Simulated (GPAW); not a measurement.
# O K-edge XANES of Li2O (Fm-3m), part 3 of 4

Aim: the dependence of the O K near-edge features of Li2O (Fm-3m) on volume.

GPAW 26.7.0; X-ray absorption from dipole matrix elements to empty bands, plane-wave PAW LDA.

So far. Step 4 (Spectrum with FCH, O atom 1): The hole costs E(hole) − E(ground) = 530.16 eV, and the lowest empty level of the hole cell on the spectrum's mesh lies at 5.99 eV, which puts the zero at 536.15 eV. One term is added: -8.83 eV, since the hole is spin-paired here and a spin-polarised one costs that much less in the free atom (computed apart). The photon energy is then 527.32 eV.

### 7. Reference energy of the supercell

Level of this step: plane-wave PAW DFT, LDA, self-consistent field (GPAW).

The cell changes for the next run, so it gets a reference energy of its own.

The cell differs from the one that the last finished run ended in (a 5.531 → 5.589 Å, b 5.531 → 5.589 Å, c 5.531 → 5.589 Å).

The input, scf.py:

```python
import numpy as np
from ase import Atoms
from ase.parallel import parprint, paropen
from gpaw import GPAW, PW, FermiDirac, Mixer, MixerDif, setup_paths
from gpaw.test import gen
setup_paths.insert(0, '.')
gen('O', name='nch1s', xcname='LDA', corehole=(1, 0, 0), write_xml=True)
from gpaw.mpi import world
world.barrier()

atoms = Atoms('O6Li12',
    cell=[[-2.28171558, -2.28171558, -4.56343116],
     [-2.28171558, -2.28171558, 4.56343116],
     [-2.28171558, 4.56343116, 2.28171558]],
    scaled_positions=[[0, 0, 0],
     [0.66666667, 0, 0.33333333],
     [0.5, 0.5, 0],
     [0.33333333, 0, 0.66666667],
     [0.16666667, 0.5, 0.33333333],
     [0.83333333, 0.5, 0.66666667],
     [0.875, 0.625, 0],
     [0.54166667, 0.625, 0.33333333],
     [0.375, 0.125, 0],
     [0.20833333, 0.625, 0.66666667],
     [0.04166667, 0.125, 0.33333333],
     [0.70833333, 0.125, 0.66666667],
     [0.625, 0.875, 0],
     [0.29166667, 0.875, 0.33333333],
     [0.125, 0.375, 0],
     [0.95833333, 0.875, 0.66666667],
     [0.79166667, 0.375, 0.33333333],
     [0.45833333, 0.375, 0.66666667]],
    pbc=True)
atoms.calc = calc = GPAW(legacy_gpaw=True, mode=PW(500, force_complex_dtype=True), xc='LDA', setups={0: 'nch1s'},
    kpts={'size': (4, 3, 4), 'gamma': True}, occupations=FermiDirac(0.02),
    charge=0, mixer=Mixer(0.1, 5, 50), maxiter=150,
    convergence={'density': 0.0001, 'eigenstates': 1e-6}, txt='scf.txt')
energy = atoms.get_potential_energy() + calc.get_reference_energy()
ef = calc.get_fermi_level()
out = dict(energy=energy, fermi=ef, forces=atoms.get_forces().tolist())
parprint(f'all-electron energy {energy:.4f} eV, Fermi level {ef:.4f} eV')
ev = np.array([[calc.get_eigenvalues(k, s) for k in range(len(calc.get_ibz_k_points()))] for s in range(calc.get_number_of_spins())])
out['homo'], out['lumo'], out['counts'] = ev[ev < ef].max(), ev[ev > ef].min(), sorted(set((ev < ef).sum((0, 2)).tolist()))
out['filled'] = (ev[:, 0] < ef).sum(1).tolist()
import json
with paropen('out.json', 'w') as f:
    json.dump(out, f)
```

Launch:

```
$ OMP_NUM_THREADS=1 mpirun -n 4 gpaw python scf.py
```

Numbers of over 12 decimals in the logs are rounded to 6 here.

Log:

```text
Input parameters:
  convergence: {density: 0.0001,
                eigenstates: 1e-06}
  kpts: {gamma: True,
         size: (4, 3, 4)}
  maxiter: 150
  mixer: {backend: pulay,
          beta: 0.1,
          method: separate,
          nmaxold: 5,
          weight: 50}
  mode: {ecut: 500.0,
         force_complex_dtype: True,
         name: pw}
  occupations: {fixmagmom: False,
                name: fermi-dirac,
[...]
--------------------------------
2s(2) :    -0.872866     1.079797
*s    :     0.127134
2p(4) :    -0.337925     0.876472
*p    :     0.662075
*d    :     0.000000
--------------------------------

Diagonalizing with gridspacing h=0.050

state   all-electron     PAW
-------------------------------
2s:      -0.872866    -0.873954
2p:      -0.337925    -0.341740
*d:                    0.050276
*f:                    0.077289
-------------------------------
all-electron energy -14654.6395 eV, Fermi level 2.5757 eV
[key lines of the parts left out:]
Converged after 10 iterations.
Dipole moment: (-0.000000, 0.000000, 0.000000) |e|*Ang
Free energy:    -91.885579
Fermi level: 2.57569
```

Wall time 12 s (4 MPI ranks of Arm Neoverse V2, shared host); peak memory 0.27 GiB.

Reference energy: -14654.639 eV with the cores included.

### 8. Spectrum with FCH, O atom 1

Shorter bonds are expected to push antibonding states and scattering resonances up, and longer ones down; the cell is scaled to test that.

Changed against the first core-hole run: volume scale from 1 to 0.97.

The input, xas.py:

```python
import numpy as np
from ase import Atoms
from ase.parallel import parprint, paropen
from gpaw import GPAW, PW, FermiDirac, Mixer, MixerDif, setup_paths
from gpaw.test import gen
setup_paths.insert(0, '.')
gen('O', name='fch1s', xcname='LDA', corehole=(1, 0, 1), write_xml=True)
from gpaw.mpi import world
world.barrier()

atoms = Atoms('O6Li12',
    cell=[[-2.28171558, -2.28171558, -4.56343116],
     [-2.28171558, -2.28171558, 4.56343116],
     [-2.28171558, 4.56343116, 2.28171558]],
    scaled_positions=[[0, 0, 0],
     [0.66666667, 0, 0.33333333],
     [0.5, 0.5, 0],
     [0.33333333, 0, 0.66666667],
     [0.16666667, 0.5, 0.33333333],
     [0.83333333, 0.5, 0.66666667],
     [0.875, 0.625, 0],
     [0.54166667, 0.625, 0.33333333],
     [0.375, 0.125, 0],
     [0.20833333, 0.625, 0.66666667],
     [0.04166667, 0.125, 0.33333333],
     [0.70833333, 0.125, 0.66666667],
     [0.625, 0.875, 0],
     [0.29166667, 0.875, 0.33333333],
     [0.125, 0.375, 0],
     [0.95833333, 0.875, 0.66666667],
     [0.79166667, 0.375, 0.33333333],
     [0.45833333, 0.375, 0.66666667]],
    pbc=True)
atoms.calc = calc = GPAW(legacy_gpaw=True, mode=PW(500, force_complex_dtype=True), xc='LDA', setups={0: 'fch1s'},
    kpts={'size': (4, 3, 4), 'gamma': True}, occupations=FermiDirac(0.02),
    charge=0, mixer=Mixer(0.1, 5, 50), maxiter=150,
    convergence={'density': 0.0001, 'eigenstates': 1e-6}, txt='scf.txt')
energy = atoms.get_potential_energy() + calc.get_reference_energy()
ef = calc.get_fermi_level()
out = dict(energy=energy, fermi=ef, forces=atoms.get_forces().tolist())
parprint(f'all-electron energy {energy:.4f} eV, Fermi level {ef:.4f} eV')
ev = np.array([[calc.get_eigenvalues(k, s) for k in range(len(calc.get_ibz_k_points()))] for s in range(calc.get_number_of_spins())])
out['homo'], out['lumo'], out['counts'] = ev[ev < ef].max(), ev[ev > ef].min(), sorted(set((ev < ef).sum((0, 2)).tolist()))
out['filled'] = (ev[:, 0] < ef).sum(1).tolist()

from ase.units import Ha
from gpaw.xas import dipole_matrix_elements
nb = int(calc.get_number_of_electrons() / 2) + 88
top, nb = nb, nb + 8 + nb // 12
nscf = calc.fixed_density(kpts={'size': (5, 5, 5), 'gamma': True}, nbands=nb,
    convergence={'bands': top, 'eigenstates': 5e-3}, maxiter=60, txt='nscf.txt')
cell = atoms.cell.array
ops = [cell.T @ U.T @ np.linalg.inv(cell.T) for U in nscf.wfs.kd.symmetry.op_scc]
filled = [24]  # bands filled in the ground state, by spin
E = np.arange(-6, 34, 0.1)
fwhm = np.interp(E, [4, 25], [0.9, 3.5])
Y, X, zero, highest = 0, 0, 1e9, 1e9
for spin in range(nscf.get_number_of_spins()):
    wfs = nscf.wfs
    mine = wfs.bd.get_slice()  # this rank's bands
    A = dipole_matrix_elements(wfs.setups[0])
    eps = np.zeros((wfs.kd.nibzkpts, nb))
    d = np.zeros((3, A.shape[1], wfs.kd.nibzkpts, nb), complex)
    for kpt in wfs.kpt_u:
        if kpt.s == spin and 0 in kpt.P_ani:
            eps[kpt.k, mine] = kpt.eps_n * Ha
            d[:, :, kpt.k, mine] = (kpt.weight * wfs.nspins / 2) ** 0.5 * np.inner(A, kpt.P_ani[0])
    world.sum(eps)
    world.sum(d)
    T = np.einsum('amkn,bmkn->abkn', d, d.conj()).real
    T = sum(np.einsum('ai,ijkn,bj->abkn', R, T, R) for R in ops) / len(ops)
    empty = np.ones_like(eps, bool) & (np.arange(nb) >= filled[spin])
    zero, highest = min(zero, eps[empty].min()), min(highest, eps[:, top - 1].min())
    lines = [(eps, T, empty)] if spin == 0 else lines + [(eps, T, empty)]
for eps, T, empty in lines:
    f = np.einsum('aakn->akn', T).reshape(3, -1)
    x = eps.ravel() - zero
    w = np.interp(x, E, fwhm) / 2.35482
    g = np.exp(-0.5 * ((E[:, None] - x) / w) ** 2) / (w * (2 * np.pi) ** 0.5)
    Y = Y + (f * empty.ravel()) @ g.T
    X = X + (f * ~empty.ravel()) @ g.T
out.update(E=E.round(2).tolist(), xas=Y.tolist(), xes=X.tolist(), zero=zero, valid=highest - zero, nk=len(eps), nb=nb)
for i in range(0, len(E), 10):
    parprint(f'{E[i]:7.2f}', *(f'{v:10.3e}' for v in Y[:, i]))
import json
with paropen('out.json', 'w') as f:
    json.dump(out, f)
```

Launch:

```
$ OMP_NUM_THREADS=1 mpirun -n 4 gpaw python xas.py
```

Log:

```text
Input parameters:
  convergence: {density: 0.0001,
                eigenstates: 1e-06}
  kpts: {gamma: True,
         size: (4, 3, 4)}
  maxiter: 150
  mixer: {backend: pulay,
          beta: 0.1,
          method: separate,
          nmaxold: 5,
          weight: 50}
  mode: {ecut: 500.0,
         force_complex_dtype: True,
         name: pw}
  occupations: {fixmagmom: False,
                name: fermi-dirac,
[...]
*p    :    -0.067100
*d    :     0.000000
--------------------------------

Diagonalizing with gridspacing h=0.050

state   all-electron     PAW
-------------------------------
2s:      -1.594915    -1.596334
2p:      -1.067100    -1.073375
*d:                   -0.060686
*f:                   -0.013559
-------------------------------
all-electron energy -14124.6419 eV, Fermi level 3.0584 eV
[...]
32.00  3.942e-05  3.942e-05  3.967e-05
  33.00  3.858e-05  3.858e-05  3.874e-05
[key lines of the parts left out:]
Converged after 18 iterations.
Dipole moment: (-0.000000, 0.000000, 0.000000) |e|*Ang
Free energy:   -112.554668
Fermi level: 3.05838
```

Run time: 69 s. Hardware: 4 MPI ranks; peak memory 0.41 GiB; 4.6 min of CPU time.

```
E (eV)  first run  this run
  -2.0       0.00      0.00
  -1.0       0.00      0.00
   0.0       0.07      0.06
   1.0       0.87      0.76
   2.0       2.49      2.50
   3.0       1.40      1.56
   4.0       0.15      0.21
   5.0       0.67      0.44
   6.0       2.41      2.16
   7.0       3.40      3.40
   8.0       2.00      2.31
   9.0       0.89      1.08
  10.0       0.33      0.50
  11.0       0.18      0.18
  12.0       0.31      0.27
  13.0       0.43      0.41
  14.0       0.38      0.41
  15.0       0.34      0.33
  16.0       0.53      0.43
  17.0       0.85      0.75
  18.0       0.92      0.94
  19.0       0.88      0.89
  20.0       1.05      0.96
  21.0       1.20      1.17
  22.0       0.99      1.13
  23.0       0.63      0.80
  24.0       0.42      0.50
  25.0       0.38      0.39
  26.0       0.41      0.39
  27.0       0.46      0.43
  28.0       0.51      0.49
  29.0       0.54      0.53
  30.0       0.56      0.55
```

The scaled spectrum changes by 11 % r.m.s. The highest intensity below 16 eV goes from 6.9 eV (3.42) to 7.0 eV (3.40).

The photon energy of the zero moves by +0.06 eV.

### 9. Reference energy of the supercell

The cell changes for the next run, so it gets a reference energy of its own.

The cell differs from the one that the last finished run ended in (a 5.589 → 5.702 Å, b 5.589 → 5.702 Å, c 5.589 → 5.702 Å).

Changes to scf.py since step 7:

```diff
@@ -11,5 +11,5 @@
 atoms = Atoms('O6Li12',
-    cell=[[-2.28171558, -2.28171558, -4.56343116],
-     [-2.28171558, -2.28171558, 4.56343116],
-     [-2.28171558, 4.56343116, 2.28171558]],
+    cell=[[-2.32782327, -2.32782327, -4.65564653],
+     [-2.32782327, -2.32782327, 4.65564653],
+     [-2.32782327, 4.65564653, 2.32782327]],
     scaled_positions=[[0, 0, 0],
```

Launch:

```
$ OMP_NUM_THREADS=1 mpirun -n 4 gpaw python scf.py
```

Log:

```text
Input parameters:
  convergence: {density: 0.0001,
                eigenstates: 1e-06}
  kpts: {gamma: True,
         size: (4, 3, 4)}
  maxiter: 150
  mixer: {backend: pulay,
          beta: 0.1,
          method: separate,
          nmaxold: 5,
          weight: 50}
  mode: {ecut: 500.0,
         force_complex_dtype: True,
         name: pw}
  occupations: {fixmagmom: False,
                name: fermi-dirac,
[...]
--------------------------------
2s(2) :    -0.872866     1.079797
*s    :     0.127134
2p(4) :    -0.337925     0.876472
*p    :     0.662075
*d    :     0.000000
--------------------------------

Diagonalizing with gridspacing h=0.050

state   all-electron     PAW
-------------------------------
2s:      -0.872866    -0.873954
2p:      -0.337925    -0.341740
*d:                    0.050276
*f:                    0.077289
-------------------------------
all-electron energy -14654.4815 eV, Fermi level 2.2221 eV
[key lines of the parts left out:]
Converged after 14 iterations.
Dipole moment: (0.000000, 0.000000, -0.000000) |e|*Ang
Free energy:    -91.727519
Fermi level: 2.22213
```

Run time: 20 s. Hardware: 4 MPI ranks; peak memory 0.28 GiB.

Reference energy: -14654.481 eV with the cores included.

### 10. Spectrum with FCH, O atom 1

Shorter bonds are expected to push antibonding states and scattering resonances up, and longer ones down; the cell is scaled to test that.

Changed against the first core-hole run: volume scale from 1 to 1.03.

Changes to xas.py since step 8:

```diff
@@ -11,5 +11,5 @@
 atoms = Atoms('O6Li12',
-    cell=[[-2.28171558, -2.28171558, -4.56343116],
-     [-2.28171558, -2.28171558, 4.56343116],
-     [-2.28171558, 4.56343116, 2.28171558]],
+    cell=[[-2.32782327, -2.32782327, -4.65564653],
+     [-2.32782327, -2.32782327, 4.65564653],
+     [-2.32782327, 4.65564653, 2.32782327]],
     scaled_positions=[[0, 0, 0],
@@ -47,3 +47,3 @@
 from gpaw.xas import dipole_matrix_elements
-nb = int(calc.get_number_of_electrons() / 2) + 88
+nb = int(calc.get_number_of_electrons() / 2) + 93
 top, nb = nb, nb + 8 + nb // 12
```

Launch:

```
$ OMP_NUM_THREADS=1 mpirun -n 4 gpaw python xas.py
```

Log:

```text
Input parameters:
  convergence: {density: 0.0001,
                eigenstates: 1e-06}
  kpts: {gamma: True,
         size: (4, 3, 4)}
  maxiter: 150
  mixer: {backend: pulay,
          beta: 0.1,
          method: separate,
          nmaxold: 5,
          weight: 50}
  mode: {ecut: 500.0,
         force_complex_dtype: True,
         name: pw}
  occupations: {fixmagmom: False,
                name: fermi-dirac,
[...]
*p    :    -0.067100
*d    :     0.000000
--------------------------------

Diagonalizing with gridspacing h=0.050

state   all-electron     PAW
-------------------------------
2s:      -1.594915    -1.596334
2p:      -1.067100    -1.073375
*d:                   -0.060686
*f:                   -0.013559
-------------------------------
all-electron energy -14124.1628 eV, Fermi level 2.5611 eV
[...]
32.00  3.875e-05  3.875e-05  3.898e-05
  33.00  3.825e-05  3.826e-05  3.856e-05
[key lines of the parts left out:]
Converged after 22 iterations.
Dipole moment: (0.000000, -0.000000, -0.000000) |e|*Ang
Free energy:   -112.075609
Fermi level: 2.56110
```

Run time: 2.1 min. Hardware: 4 MPI ranks; peak memory 0.52 GiB; 8.6 min of CPU time.

```
E (eV)  first run  this run
  -2.0       0.00      0.00
  -1.0       0.00      0.00
   0.0       0.07      0.07
   1.0       0.87      0.88
   2.0       2.49      2.48
   3.0       1.40      1.35
   4.0       0.15      0.15
   5.0       0.67      0.83
   6.0       2.41      2.51
   7.0       3.40      3.38
   8.0       2.00      1.80
   9.0       0.89      0.75
  10.0       0.33      0.24
  11.0       0.18      0.19
  12.0       0.31      0.35
  13.0       0.43      0.44
  14.0       0.38      0.36
  15.0       0.34      0.37
  16.0       0.53      0.63
  17.0       0.85      0.90
  18.0       0.92      0.89
  19.0       0.88      0.91
  20.0       1.05      1.13
  21.0       1.20      1.17
  22.0       0.99      0.85
  23.0       0.63      0.52
  24.0       0.42      0.39
  25.0       0.38      0.39
  26.0       0.41      0.43
  27.0       0.46      0.49
  28.0       0.51      0.53
  29.0       0.54      0.55
  30.0       0.56      0.56
```

The scaled spectrum changes by 7 % r.m.s. The highest intensity below 16 eV goes from 6.9 eV (3.42) to 6.8 eV (3.43).

The photon energy of the zero moves by -0.13 eV.

### 11. Supercell without a hole, the energy reference

The cell changes for the next run, so it gets a reference energy of its own.

The cell differs from the one that the last finished run ended in (a 5.702 → 5.757 Å, b 5.702 → 5.757 Å, c 5.702 → 5.757 Å).

Changes to scf.py since step 9:

```diff
@@ -11,5 +11,5 @@
 atoms = Atoms('O6Li12',
-    cell=[[-2.32782327, -2.32782327, -4.65564653],
-     [-2.32782327, -2.32782327, 4.65564653],
-     [-2.32782327, 4.65564653, 2.32782327]],
+    cell=[[-2.35020756, -2.35020756, -4.70041511],
+     [-2.35020756, -2.35020756, 4.70041511],
+     [-2.35020756, 4.70041511, 2.35020756]],
     scaled_positions=[[0, 0, 0],
```

Launch:

```
$ OMP_NUM_THREADS=1 mpirun -n 4 gpaw python scf.py
```

Log:

```text
Input parameters:
  convergence: {density: 0.0001,
                eigenstates: 1e-06}
  kpts: {gamma: True,
         size: (4, 3, 4)}
  maxiter: 150
  mixer: {backend: pulay,
          beta: 0.1,
          method: separate,
          nmaxold: 5,
          weight: 50}
  mode: {ecut: 500.0,
         force_complex_dtype: True,
         name: pw}
  occupations: {fixmagmom: False,
                name: fermi-dirac,
[...]
--------------------------------
2s(2) :    -0.872866     1.079797
*s    :     0.127134
2p(4) :    -0.337925     0.876472
*p    :     0.662075
*d    :     0.000000
--------------------------------

Diagonalizing with gridspacing h=0.050

state   all-electron     PAW
-------------------------------
2s:      -0.872866    -0.873954
2p:      -0.337925    -0.341740
*d:                    0.050276
*f:                    0.077289
-------------------------------
all-electron energy -14654.3228 eV, Fermi level 2.0105 eV
[key lines of the parts left out:]
Converged after 14 iterations.
Dipole moment: (-0.000000, 0.000000, -0.000000) |e|*Ang
Free energy:    -91.568834
Fermi level: 2.01047
```

Wall time 20 s (4 MPI ranks); peak memory 0.28 GiB; 80 s of CPU time.

Reference energy: -14654.323 eV with the cores included.

(Continued in part 4 of 4.)

[Banner, clock and machine lines of the logs are left out without a mark of their own.]

[Logs are printed without paths, hosts, clocks, repeated set-up lines and the standing remarks that a program may print on its own settings, such as how far it seeks lower states.]

[Hosts, paths, dates, database ids (printed as entryN), source tags and the programs' standing remarks are cut or masked in the printed files.]

[Lists of maxima count a maximum above −3 eV only where it reaches 4 % of the highest in the window and stands out from its surroundings by 2 % of it (1.5 % where it reaches 55 %); shoulders and weaker maxima are passed over, and of the rest the first, up to two pre-edge ones and the few strongest are named.]
